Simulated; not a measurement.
## From HSE06 to G0W0: FeAs2 (Lollingite)

How far does one-shot GW move the HSE06 gap of FeAs2 (Lollingite)?

Method: HSE06, then G0W0 on it, plane waves, PAW.

**What was measured.**

- Gap 200 meV: transport activation gap from resistivity above 200 K; electrical resistivity, thermal activation fit; bulk crystal (single crystal grown by chemical vapor transport) (“Highly Dispersive Electron Relaxation and Colossal Thermoelectricity in the Correlated Semiconductor FeSb2”, 2013, arxiv:1309.3048).

This is a report of a sequence of runs, with most program output left out.

In doubt: masses and optical values from hybrid runs of this build are listed as unsure (step 3), which bears on the screening that GW takes from such a start; one-shot GW on d or f shells is unsure (step 3), so the values of those runs are not to be relied on.

## 1. Set-up

Symmetry: Pnnm, No. 58, orthorhombic system. Conventional cell: a = 5.301 Å, b = 5.986 Å, c = 2.882 Å, α = 90.00°, β = 90.00°, γ = 90.00°. Fe has 6 As at 2.36 to 2.39 Å nearest. As has 3 Fe at 2.36 to 2.39 Å and 1 As at 2.49 Å nearest. Farther neighbours are not listed.

The cell and positions come from the Crystallography Open Database and are kept as given unless a step says otherwise. The default PAW set here is soft_2. Its files were made with PBE.

## 2. HSE06 levels on the mesh and at the corners of the zone

The screened hybrid is the usual rung above semilocal functionals: a quarter of exact exchange, cut off beyond a few ångström.

This step: DFT, HSE06, plane waves, PAW.

The input, input.yaml:

```yaml
crystal:
  lattice:
    - [5.3012, 0.0, 0.0]
    - [0.0, 5.9858, 0.0]
    - [0.0, 0.0, 2.8822]
  atoms:
    - { symbol: Fe, position: [0.0, 0.0, 0.0] }
    - { symbol: Fe, position: [0.5, 0.5, 0.5] }
    - { symbol: As, position: [0.1763, 0.3624, 0.0] }
    - { symbol: As, position: [0.8237, 0.6376, 0.0] }
    - { symbol: As, position: [0.6763, 0.1376, 0.5] }
    - { symbol: As, position: [0.3237, 0.8624, 0.5] }
kpoints:
  mp_grid: { grid: [4, 4, 6] }
  band_path:
    path:
      - [0.0, 0.0, 0.0]
      - [0.5, 0.0, 0.0]
      - [0.5, 0.5, 0.0]
      - [0.0, 0.5, 0.0]
      - [0.0, 0.0, 0.5]
      - [0.5, 0.0, 0.5]
      - [0.5, 0.5, 0.5]
      - [0.0, 0.5, 0.5]
      - [0.0, 0.5, 0.2]
      - [0.0, 0.0, 0.3]
      - [0.0, 0.25, 0.25]
    npoints: 1
hamiltonian:
  xc: hse06
scf:
  occupations: { method: fixed }
  n_extra_bands: 6
output:
  eigenvalues: true
  write_density: true
  write_potential: true
  elf: true
  volumetric_format: npy
```

Command:

```console
$ dft run input.yaml --threads 3 --pin off --max-ram 92160MiB --backend cuda --events-out ev --progress --plain --runs-dir out --devices 1 --max-vram 13GiB  # rebuilt from the run's record
```

Run time: 43 s. Hardware: 1 × NVIDIA H100 80GB HBM3 (shared by 6 runs) with 3 threads of AMD EPYC 7R13 (Zen 3), shared host; peak memory 1.8 GiB.

Numbers from this step:

| Quantity | Value |
| --- | --- |
| gap | 1.420 eV |
| valence top at | R |
| conduction bottom at | k = (0.000, 0.250, 0.250) |
| least direct gap | 1.707 eV |
| exact-exchange fraction | 0.25 |

The gap is indirect, with the least direct gap 0.29 eV higher.

Valence density in the ab plane at fractional z = 0.000, with atoms of Fe and As within 0.2 Å of it. It is the smooth field of the valence electrons, not physical close to the nuclei.

Values in e/Å³, 16 rows by 15 columns, each cell a mean:
```
19  7  1  0  0  0  0  0  0  0  0  0  0  3 12
 3  2  0  0  0  0  0  0  0  0  0  0  0  1  2
 1  0  0  0  0  0  0  0  0  0  0  0  0  1  1
 0  0  0  0  0  0  0  0  0  0  0  1  2  1  1
 0  0  0  0  0  0  0  0  0  0  1  5 12  7  1
 0  0  0  0  0  0  0  0  0  0  1 11 27 16  3
 1  0  0  0  0  0  0  0  0  0  1  6 13  8  2
 1  1  1  1  0  0  0  0  0  0  1  1  2  1  1
 1  2  5  4  1  1  0  0  0  0  0  0  0  0  0
 1  6 21 19  4  1  0  0  0  0  0  0  0  0  0
 1  5 18 17  4  1  0  0  0  0  0  0  0  0  0
 1  2  4  4  1  0  0  0  0  0  0  0  0  0  0
 0  1  1  1  0  0  0  0  0  0  0  0  0  0  0
 1  1  0  0  0  0  0  0  0  0  0  0  0  0  1
 9  4  1  0  0  0  0  0  0  0  0  0  0  2  7
28 11  2  0  0  0  0  0  0  0  0  0  1  4 19
```
Columns run along a (5.3 Å), rows up along b (6.0 Å). Atoms in or near the plane, at fractional coordinates: Fe at (0.00, 0.00), As at (0.18, 0.36), As at (0.82, 0.64).

Electrostatic potential energy in the ab plane at fractional z = 0.000, with atoms of Fe and As within 0.2 Å of it. With pseudopotentials it is smooth inside the atoms' cores, unlike the true potential.

Ten even steps from '0' (-28 eV) to '9' (23 eV), each cell a mean:
```
004788888888720
247888888888852
778888888887777
888888888865556
788888888756875
688888888758995
788888888757985
765578888865556
656657888887777
579965888888887
579965888888888
656657888888888
766678888888888
467888888888875
016888888888740
004788888888610
```
Columns run along a (5.3 Å; values clipped at the 3rd and 97th percentile), rows up along b (6.0 Å). Atoms in or near the plane, at fractional coordinates: Fe at (0.00, 0.00), As at (0.18, 0.36), As at (0.82, 0.64).

## 3. The quasiparticle correction

G0W0 replaces the xc potential by the self-energy, built once from these orbitals. Only a window of levels is corrected, while the sums run over the empty bands that the input names.

This step: G0W0 on HSE06, plane waves, PAW.

input.yaml, the sections that differ from step 2:

```yaml
kpoints:
  mp_grid: { grid: [4, 4, 6] }
scf:
  occupations: { method: fixed }
gw:
  n_empty_bands: 724
  ecut_chi: 230.0
  qp_bands: [v2, c2]
  qp_kpoints: band_edges
  screening: { model: contour_deformation }
# crystal, hamiltonian: as in step 2
# output: removed
```

Run time: 9.4 min. Hardware: 1 × NVIDIA H100 80GB HBM3 (shared by 6 runs) with 3 threads; peak memory 5.4 GiB.

Numbers from this step:

| Item | Value |
| --- | --- |
| bands summed | 770 |
| RPA ε∞ on this mesh (eigenvalues) | 14.16, 14.76, 14.97 |
| plane waves in the screening matrix | 757 |
| q-points in the mesh | 96 |
| G0W0 gap on the mesh | 0.8813 eV |
| k of the valence top | 0, 0, 0 |
| k of the conduction bottom | 0, 0, 0.1667 |
| starting gap on the mesh | 1.513 eV |
| Z at the valence top | 0.6957 |
| Z at the conduction bottom | 0.7395 |
| least direct G0W0 gap on the computed points | 0.9420 eV |

The gap on the mesh goes from 1.51 eV to 0.88 eV, a correction of −0.63 eV, though a band edge has moved to another state. The start differs from the 1.42 eV found before because this mesh misses an edge.

Limits: finite bands, cutoff and mesh; no spin polarisation; d states lean on the start; no spin-orbit coupling. v1 is the top filled band, c1 the lowest empty one. Levels before and after the correction, in eV, zero at the valence-band top of each column:

```
       conduction bottom  valence top
HSE06               1.51         0.00
 G0W0               0.88         0.00
```

```
                level  occupation  energy (eV)
HSE06            Γ v2           2       -0.770
HSE06            Γ v1           2       -0.433
HSE06            Γ c1           0        2.807
HSE06            Γ c2           0        3.494
HSE06  (0 0 0.167) v2           2       -0.935
HSE06  (0 0 0.167) v1           2       -0.508
HSE06  (0 0 0.167) c1           0        1.578
HSE06  (0 0 0.167) c2           0        2.866
 G0W0            Γ v2           2       -0.908
 G0W0            Γ v1           2        0.000
 G0W0            Γ c1           0        2.416
 G0W0            Γ c2           0        2.415
 G0W0  (0 0 0.167) v2           2       -1.134
 G0W0  (0 0 0.167) v1           2       -0.061
 G0W0  (0 0 0.167) c1           0        0.881
 G0W0  (0 0 0.167) c2           0        2.440
```

Mean over the mesh in bins of 0.25 1/Å. The static inverse dielectric function, diagonal by length of q+G:

length of q+G (Å⁻¹), static inverse dielectric function, diagonal and a bar:
```
     0.31      0.092 
     0.51      0.125 #
     0.77      0.184 ###
     1.02      0.248 #####
     1.25      0.315 #######
     1.51      0.391 ##########
     1.76      0.461 ############
     2.00      0.526 ###############
     2.25      0.587 #################
     2.51      0.642 ##################
     2.76      0.689 ####################
     3.01      0.731 #####################
     3.26      0.767 #######################
     3.50      0.799 ########################
     3.74      0.829 #########################
     4.25      0.881 ##########################
     4.50      0.901 ###########################
     4.76      0.917 ############################
     5.01      0.930 ############################
     5.25      0.940 ############################
     5.50      0.948 #############################
     5.75      0.955 #############################
     6.00      0.961 #############################
     6.25      0.967 #############################
     6.50      0.971 ##############################
     6.75      0.975 ##############################
     7.00      0.979 ##############################
     7.25      0.982 ##############################
     7.50      0.984 ##############################
     7.70      0.986 ##############################
```

How the two edges are built up, in eV (the quasiparticle level is the starting level plus Σx plus Σc less Vxc):

```
 run               edge  start      Σx     Σc     Vxc     Z     QP
G0W0        valence top  13.45  -32.86   4.26  -29.79  0.70  14.64
G0W0  conduction bottom  15.46  -17.43  -4.18  -21.67  0.74  15.52
```

For a hybrid start, Vxc holds its share of exact exchange. Where G0W0 reorders the edges (G0W0), the two states listed lie further apart at the start than the starting gap.

## 4. Results

- HSE06 gap: 1.42 eV, indirect
- G0W0 gap on the mesh: 0.88 eV, from k = Γ to k = (0.000, 0.000, 0.167)
- GW settings: 4×4×6 mesh, 724 empty bands, screening to 230 eV
- known limits: not at the basis limit; no spin polarisation; d states lean on the start; no spin-orbit coupling

**Reading.** G0W0 changes the gap by −0.63 eV, from 1.51 eV to 0.88 eV on the mesh. The two states that bound the G0W0 gap shift by +1.19 and +0.06 eV on the run's own scale. G0W0 reorders the edges: its gap runs from Γ to (0.000, 0.000, 0.167), states that lie 2.01 eV apart in HSE06. Like for like they move by −1.13 eV; the correction varies over the zone, so a rigid shift is only rough here. Z is 0.70 and 0.74 at the edges. The GW step took 9.4 min, about 13 times the 43 s of the HSE06 step. Bands and cutoff are finite, so the gap is not at the basis limit. The miss can reach some tenths of an eV and take either sign; the mesh is an error of its own. Against experiment, by G0W0@HSE06: the gap of 0.88 eV lies +0.68 eV from the measured 200 meV (transport, 2013). The calculation has static nuclei and no excitons; a measured gap holds zero-point and thermal motion, which mostly lowers it. The runs have no spin polarisation. For a closed low-spin shell that is the natural state; where a d or f shell is open it is a constraint, and the gap is then not the crystal's own. With d states at the gap, one-shot GW leans hard on its start. The many-body steps are scalar-relativistic: spin-orbit coupling is not in them.

[Paths, hosts, dates, memory and timing lines, banners, echoed tables and standing remarks are left out of the program output.]

[Logs are printed without paths, hosts, clocks, repeated set-up lines and the standing remarks that a program may print on its own settings, such as how far it seeks lower states.]

[Runs of the session that timed out or met a known fault of the program may be left out.]

[Cells called generated may have been cut or substituted from an entry of the Crystallography Open Database or the Materials Project.]

[Hosts, paths, dates, database ids (printed as entryN), source tags and the programs' standing remarks are cut or masked in the printed files.]
